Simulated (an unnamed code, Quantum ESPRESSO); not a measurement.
# honeycomb BAs, 1 layer in an electric field, part 6 of 6

Aim: how honeycomb BAs, 1 layer screens a field along its normal, and what the field does to its bands.

Quantum ESPRESSO 7.5; plane-wave DFT, vdW-DF-cx, GBRV ultrasoft pseudopotentials made under PBE; geometry and cross-check by the unnamed code with PAW datasets.

So far. Step 14 (Density by pp.x): The density integrates to 8.000 electrons, as the 8 of the input ask. Step 19 (Cross-check with the unnamed code: field 0.1 V/Å): At 0.1 V/Å the unnamed code's dipole is 0.0153 e Å against 0.0153 from pw.x, under another functional.

## (22) Self-consistent run, with ecutwfc = 32 and ecutrho = 160

A sensitivity test on the input.

Level of this step: plane-wave DFT, vdW-DF-cx, GBRV ultrasoft pseudopotentials made under PBE (Quantum ESPRESSO 7.5). input_dft overrides the functional of the files.

File f1.w0.in:

```
&control
  prefix = 'f1.w0'
  outdir = './out'
  pseudo_dir = './pseudo'
  calculation = 'scf'
  tprnfor = .true.
  tefield = .true.
  dipfield = .true.
/
&system
  ibrav = 0
  nat = 2
  ntyp = 2
  ecutwfc = 32
  ecutrho = 160
  input_dft = 'vdw-df-cx'
  occupations = 'smearing'
  smearing = 'fd'
  degauss = 0.004
  edir = 3
  emaxpos = 0.97
  eopreg = 0.04
  eamp = 0.00194469
/
&electrons
  conv_thr = 1e-09
  mixing_beta = 0.4
  electron_maxstep = 120
  mixing_mode = 'plain'
/
ATOMIC_SPECIES
  As  74.9216  as_pbe_v1.uspp.F.UPF
  B   10.8100  b_pbe_v1.4.uspp.F.UPF
CELL_PARAMETERS angstrom
  3.38418207329929 -0.00000000000000 0.00000000000000
  -1.69209103664964 2.93078764650908 0.00000000000000
  0.00000000000000 0.00000000000000 17.00000000000000
ATOMIC_POSITIONS crystal
  As  0.666666666667 0.333333333333 0.500000040287
  B   0.333333333333 0.666666666667 0.499999959713
K_POINTS automatic
  12 12 1 0 0 0
```

Started as:

```bash
$ OMP_NUM_THREADS=1 mpirun -n 4 pw.x -nk 4 -in f1.w0.in > f1.w0.out
```

Log:

```text
[banner, memory and clock lines left out]
Program PWSCF v.7.5 starts
[citation notice left out]

[...]
bravais-lattice index     =            0
     lattice parameter (alat)  =       6.3952  a.u.
     unit-cell volume          =    1137.8463 (a.u.)^3
     number of atoms/cell      =            2
     number of atomic types    =            2
     number of electrons       =         8.00
     number of Kohn-Sham states=            8
     kinetic-energy cutoff     =      32.0000  Ry
     charge density cutoff     =     160.0000  Ry
     scf convergence threshold =      1.0E-09
     mixing beta               =       0.4000
     number of iterations used =            8  plain     mixing
     Exchange-correlation= VDW-DF-CX
                           (   1   4  27   0   1   0   0)

[...]
PseudoPot. # 1 for As read from file:
     ./pseudo/as_pbe_v1.uspp.F.UPF
     Pseudo is Ultrasoft + core correction, Zval =  5.0
     Generated by new atomic code, or converted to UPF format
     Using radial grid of  875 points,  6 beta functions with:
                l(1) =   0
                l(2) =   0
                l(3) =   1
                l(4) =   1
                l(5) =   2
                l(6) =   2
     Q(r) pseudized with  8 coefficients,  rinner =    1.300   1.300   1.300
                                                       1.300   1.300

     PseudoPot. # 2 for B  read from file:
     ./pseudo/b_pbe_v1.4.uspp.F.UPF
     Pseudo is Ultrasoft + core correction, Zval =  3.0
     Generated by new atomic code, or converted to UPF format
     Using radial grid of  781 points,  4 beta functions with:
                l(1) =   0
                l(2) =   0
                l(3) =   1
                l(4) =   1
     Q(r) pseudized with  8 coefficients,  rinner =    1.100   1.100   1.100

     atomic species   valence    mass     pseudopotential
     As                5.00    74.92160     As( 1.00)
     B                 3.00    10.81000     B ( 1.00)

     No symmetry found

[...]
number of k points=    74  Fermi-Dirac smearing, width (Ry)=  0.0040
[...]
Dense  grid:    38847 G-vectors     FFT dimensions: (  25,  25, 135)

     Smooth grid:    27871 G-vectors     FFT dimensions: (  24,  24, 120)

     Initial potential from superposition of free atoms

     starting charge       7.9995, renormalised to       8.0000

     negative rho (up, down):  1.521E-04 0.000E+00

     %%%%%%%%%%%%%%%%%%%%%%%%%%%%%%%%%%%%%%%%%%%%%%%%%%%%%%%%%%%%%%%%%%%%%%%%
     %                                                                      %
     % You are using vdW-DF, which was implemented by the Thonhauser group. %
     % possible and the two reviews that describe the various versions:     %
     %                                                                      %
     %                                                                      %
     % If you are calculating stress with vdW-DF, please also cite:         %
     %                                                                      %
     %                                                                      %
     %%%%%%%%%%%%%%%%%%%%%%%%%%%%%%%%%%%%%%%%%%%%%%%%%%%%%%%%%%%%%%%%%%%%%%%%

     %%%%%%%%%%%%%%%%%%%%%%%%%%%%%%%%%%%%%%%%%%%%%%%%%%%%%%%%%%%%%%%%%%%%%%%%
     %                                                                      %
     %  vdW-DF NEWS:                                                        %
     %                                                                      %
     %  * vdW-DF3 is now available. DOI: 10.1021/acs.jctc.0c00471           %
     %    use with input_dft = 'vdW-DF3-opt1' or 'vdW-DF3-opt2'             %
     %                                                                      %
     %  * Unscreened and range-separated hybrid vdW-DF-cx functionals       %
     %    DOI: 10.1063/1.4986522 and 10.1088/1361-648X/ac2ad2               %
     %    use with input_dft = 'vdW-DF-cx0'    and 'vdW-DF-ahcx'            %
     %  * Unscreened and range-separated hybrid vdW-DF2-b86r functionals    %
     %    DOI: 10.1063/1.4986522 and DOI: 10.1103/PhysRevX.12.041003        %
     %    use with input_dft = 'vdW-DF2-br0' and 'vdW-DF2-ahbr'             %
     %                                                                      %
     %%%%%%%%%%%%%%%%%%%%%%%%%%%%%%%%%%%%%%%%%%%%%%%%%%%%%%%%%%%%%%%%%%%%%%%%

     Adding external electric field

     Computed dipole along edir(3) :
        Dipole               -0.0000 Ry au,         -0.0000 Debye
        Dipole field         -0.0000 Ry au,

        E field amplitude [Ha a.u.]:  1.9447E-03
        Potential amp.        0.1200 Ry
        Total length         30.8403 bohr

     Starting wfcs are    8 randomized atomic wfcs

     Self-consistent Calculation

     iteration #  1     ecut=    32.00 Ry     beta= 0.40
     Davidson diagonalization with overlap
     ethr =  1.00E-02,  avg # of iterations =  5.8

     negative rho (up, down):  6.295E-05 0.000E+00

     Adding external electric field

     Computed dipole along edir(3) :
        Dipole                0.0318 Ry au,          0.0807 Debye
        Dipole field          0.0004 Ry au,

        E field amplitude [Ha a.u.]:  1.9447E-03
        Potential amp.        0.0983 Ry
        Total length         30.8403 bohr

     total energy              =     -46.29449577 Ry
     estimated scf accuracy    <       0.15215214 Ry

     iteration #  2     ecut=    32.00 Ry     beta= 0.40
[...]
negative rho (up, down):  1.320E-05 0.000E+00

[...]
Dipole                0.0240 Ry au,          0.0611 Debye
[...]
E field amplitude [Ha a.u.]:  1.9447E-03
[...]
total energy              =     -46.31696646 Ry
     estimated scf accuracy    <       0.01643730 Ry

     iteration #  3     ecut=    32.00 Ry     beta= 0.40
[...]
negative rho (up, down):  4.012E-05 0.000E+00

[...]
Dipole                0.0319 Ry au,          0.0810 Debye
[...]
E field amplitude [Ha a.u.]:  1.9447E-03
[...]
total energy              =     -46.31705542 Ry
     estimated scf accuracy    <       0.00401530 Ry

     iteration #  4     ecut=    32.00 Ry     beta= 0.40
[...]
negative rho (up, down):  4.198E-05 0.000E+00

[...]
Dipole                0.0258 Ry au,          0.0655 Debye
[...]
E field amplitude [Ha a.u.]:  1.9447E-03
[...]
total energy              =     -46.31744884 Ry
     estimated scf accuracy    <       0.00018118 Ry

     iteration #  5     ecut=    32.00 Ry     beta= 0.40
[...]
c_bands:  1 eigenvalues not converged
     c_bands:  1 eigenvalues not converged
     c_bands:  1 eigenvalues not converged
[...]
negative rho (up, down):  4.906E-05 0.000E+00

[...]
Dipole                0.0296 Ry au,          0.0752 Debye
[...]
E field amplitude [Ha a.u.]:  1.9447E-03
[...]
total energy              =     -46.31749147 Ry
     estimated scf accuracy    <       0.00003625 Ry

     iteration #  6     ecut=    32.00 Ry     beta= 0.40
[...]
negative rho (up, down):  5.268E-05 0.000E+00

[...]
Dipole                0.0291 Ry au,          0.0740 Debye
[...]
E field amplitude [Ha a.u.]:  1.9447E-03
[...]
total energy              =     -46.31750153 Ry
     estimated scf accuracy    <       0.00000500 Ry

     iteration #  7     ecut=    32.00 Ry     beta= 0.40
[...]
negative rho (up, down):  5.589E-05 0.000E+00

[...]
Dipole                0.0290 Ry au,          0.0736 Debye
[...]
E field amplitude [Ha a.u.]:  1.9447E-03
[...]
total energy              =     -46.31750340 Ry
     estimated scf accuracy    <       0.00000021 Ry

     iteration #  8     ecut=    32.00 Ry     beta= 0.40
[...]
negative rho (up, down):  5.789E-05 0.000E+00

[...]
Dipole                0.0290 Ry au,          0.0738 Debye
[...]
E field amplitude [Ha a.u.]:  1.9447E-03
[...]
total energy              =     -46.31750353 Ry
     estimated scf accuracy    <       0.00000012 Ry

     iteration #  9     ecut=    32.00 Ry     beta= 0.40
[...]
negative rho (up, down):  5.919E-05 0.000E+00

[...]
Dipole                0.0290 Ry au,          0.0738 Debye
[...]
E field amplitude [Ha a.u.]:  1.9447E-03
[...]
total energy              =     -46.31750356 Ry
     estimated scf accuracy    <          3.8E-09 Ry

     iteration # 10     ecut=    32.00 Ry     beta= 0.40
[...]
negative rho (up, down):  6.003E-05 0.000E+00

[...]
Dipole                0.0290 Ry au,          0.0738 Debye
[...]
E field amplitude [Ha a.u.]:  1.9447E-03
[...]
total energy              =     -46.31750352 Ry
     estimated scf accuracy    <          2.7E-09 Ry

     iteration # 11     ecut=    32.00 Ry     beta= 0.40
[...]
negative rho (up, down):  6.133E-05 0.000E+00

[...]
Dipole                0.0290 Ry au,          0.0738 Debye
[...]
E field amplitude [Ha a.u.]:  1.9447E-03
[...]
End of self-consistent calculation

          k = 0.0000 0.0000 0.0000 (  3465 PWs)   bands (ev):

   -16.6894  -6.7574  -4.3890  -4.3890   0.4437   0.9277   1.3920   1.9840

          k = 0.0000 0.0962 0.0000 (  3476 PWs)   bands (ev):

   -16.5935  -6.6488  -5.0232  -4.5980   0.5623   1.0874   1.5092   2.0340

[...]
the Fermi energy is    -2.4545 ev

!    total energy              =     -46.31750356 Ry
     estimated scf accuracy    <          5.6E-11 Ry
     smearing contrib. (-TS)   =      -0.00000129 Ry
     internal energy E=F+TS    =     -46.31750227 Ry

     The total energy is F=E-TS. E is the sum of the following terms:
     one-electron contribution =     -89.06372116 Ry
     hartree contribution      =      45.78043810 Ry
     xc contribution           =     -34.18720166 Ry
     ewald contribution        =      31.15308609 Ry
     electric field correction =      -0.00010364 Ry

     convergence has been achieved in  11 iterations

     negative rho (up, down):  6.133E-05 0.000E+00

     Forces acting on atoms (cartesian axes, Ry/au):

     atom    1 type  1   force =     0.00000003   -0.00000001    0.00015757
     atom    2 type  2   force =    -0.00000003    0.00000001   -0.00015757

     Total force =     0.000223     Total SCF correction =     0.000003

[...]
```

The changed values were drawn from a wide range, not chosen for quality; the comparison shows what they did here together.

Beside the run it was changed from:

```csv
quantity,this run,unchanged run,difference
dipole along the normal (e·Å),0.01536,0.01534,2.1e-5
free energy (eV),-630.1817,-630.1945,0.013
SCF iterations,11,7,
```

The free energy moves by +6.4 meV an atom.

This run starts from superposed atoms, the unchanged one from a saved density, so their iteration counts don't compare.

The physical values in this table move by up to 0.14 %.

## (23) Ground state, with no degauss

One more run, with a changed input.

File f1.bad.in:

```
&control
  prefix = 'f1.bad'
  outdir = './out'
  pseudo_dir = './pseudo'
  calculation = 'scf'
  tprnfor = .true.
  tefield = .true.
  dipfield = .true.
/
&system
  ibrav = 0
  nat = 2
  ntyp = 2
  ecutwfc = 40
  ecutrho = 200
  input_dft = 'vdw-df-cx'
  occupations = 'smearing'
  smearing = 'fd'
  edir = 3
  emaxpos = 0.97
  eopreg = 0.04
  eamp = 0.00194469
/
&electrons
  conv_thr = 1e-09
  mixing_beta = 0.4
  electron_maxstep = 75
  mixing_mode = 'plain'
/
ATOMIC_SPECIES
  As  74.9216  as_pbe_v1.uspp.F.UPF
  B   10.8100  b_pbe_v1.4.uspp.F.UPF
CELL_PARAMETERS angstrom
  3.38418207329929 -0.00000000000000 0.00000000000000
  -1.69209103664964 2.93078764650908 0.00000000000000
  0.00000000000000 0.00000000000000 17.00000000000000
ATOMIC_POSITIONS crystal
  As  0.666666666667 0.333333333333 0.500000040287
  B   0.333333333333 0.666666666667 0.499999959713
K_POINTS automatic
  12 12 1 0 0 0
```

Started as:

```bash
$ OMP_NUM_THREADS=1 mpirun -n 4 pw.x -nk 4 -in f1.bad.in > f1.bad.out
```

Log:

```text
[banner, memory and clock lines left out]
Program PWSCF v.7.5 starts

          URL

     Presently no symmetry can be used with electric field

 %%%%%%%%%%%%%%%%%%%%%%%%%%%%%%%%%%%%%%%%%%%%%%%%%%%%%%%%%%%%%%%%%%%%%%%%%%%%%%
     Error in routine  set_occupations (1):
      smearing requires a value for gaussian broadening (degauss)
 %%%%%%%%%%%%%%%%%%%%%%%%%%%%%%%%%%%%%%%%%%%%%%%%%%%%%%%%%%%%%%%%%%%%%%%%%%%%%%

     stopping ...
[the rest left out]
```

The input was rejected at the start.

The program's message: “Error in routine  set_occupations (1): smearing requires a value for gaussian broadening (degauss)”

The change that led to it: system.degauss left out.

The message: “set_occupations (1): smearing requires a value for gaussian broadening (degauss)”. Smearing needs a width: set degauss, in Ry.

## (24) By hand

α = Δp/E = (0.01534 − (0.00000)) e Å / 0.1 V/Å = 0.1534 e Å²/V; times e/(4πε₀) = 14.40 V Å this is 2.209 Å³. With A = 9.918 Å², 4πα/A = 2.799 Å.

## (25) What came out

* polarisability along the normal, a cell: 2.21 Å³
* sheet polarisability 4πα/A: 2.80 Å
* dipole without a field: 0 e·Å
* Kohn-Sham ionisation potential, upper face: 5.01 eV
* gap along the path at 0 V/Å: 0.79 eV
* gap along the path at 0.2 V/Å: 0.79 eV
* gap along the path at 0.3 V/Å: 0.79 eV

What this shows: The sheet answers a field with a polarisability of 2.21 Å³ a cell, or 4πα/A = 2.80 Å (vdW-DF-cx, GBRV ultrasoft (made under PBE)). In pw.x the dipole follows the field linearly over the range tried. A perfect conductor 2.80 Å thick would screen alike; the outer atoms lie 0.00 Å apart. At 0.1 V/Å the sheet takes 0.280 eV off the potential drop. At 0.2 V/Å the gap along the path is unchanged within 0.01 eV. Quantum ESPRESSO and the unnamed code give 2.210 and 2.200 Å³ for the polarisability (pw.x from 0 and 0.1 V/Å, the unnamed code from ±0.1 V/Å, under PBE), which agree. The ions stay at their zero-field places, so this is the electrons' response alone. Semilocal gaps are too small, and in strong fields empty levels can belong to the vacuum. Spin-orbit coupling is left out; depending on the atoms that carry the levels of interest, it can split and shift them by tens to hundreds of meV.

[Logs are printed without paths, hosts, clocks, repeated set-up lines and the standing remarks that a program may print on its own settings, such as how far it seeks lower states.]

[Hosts, paths, dates, database ids (printed as entryN), source tags and the programs' standing remarks are cut or masked in the printed files.]

[Maps of the electrostatic potential energy from the unnamed code leave out the sawtooth potential of an applied field or a dipole correction, so their vacuum need not be flat; planar profiles and work functions include it.]
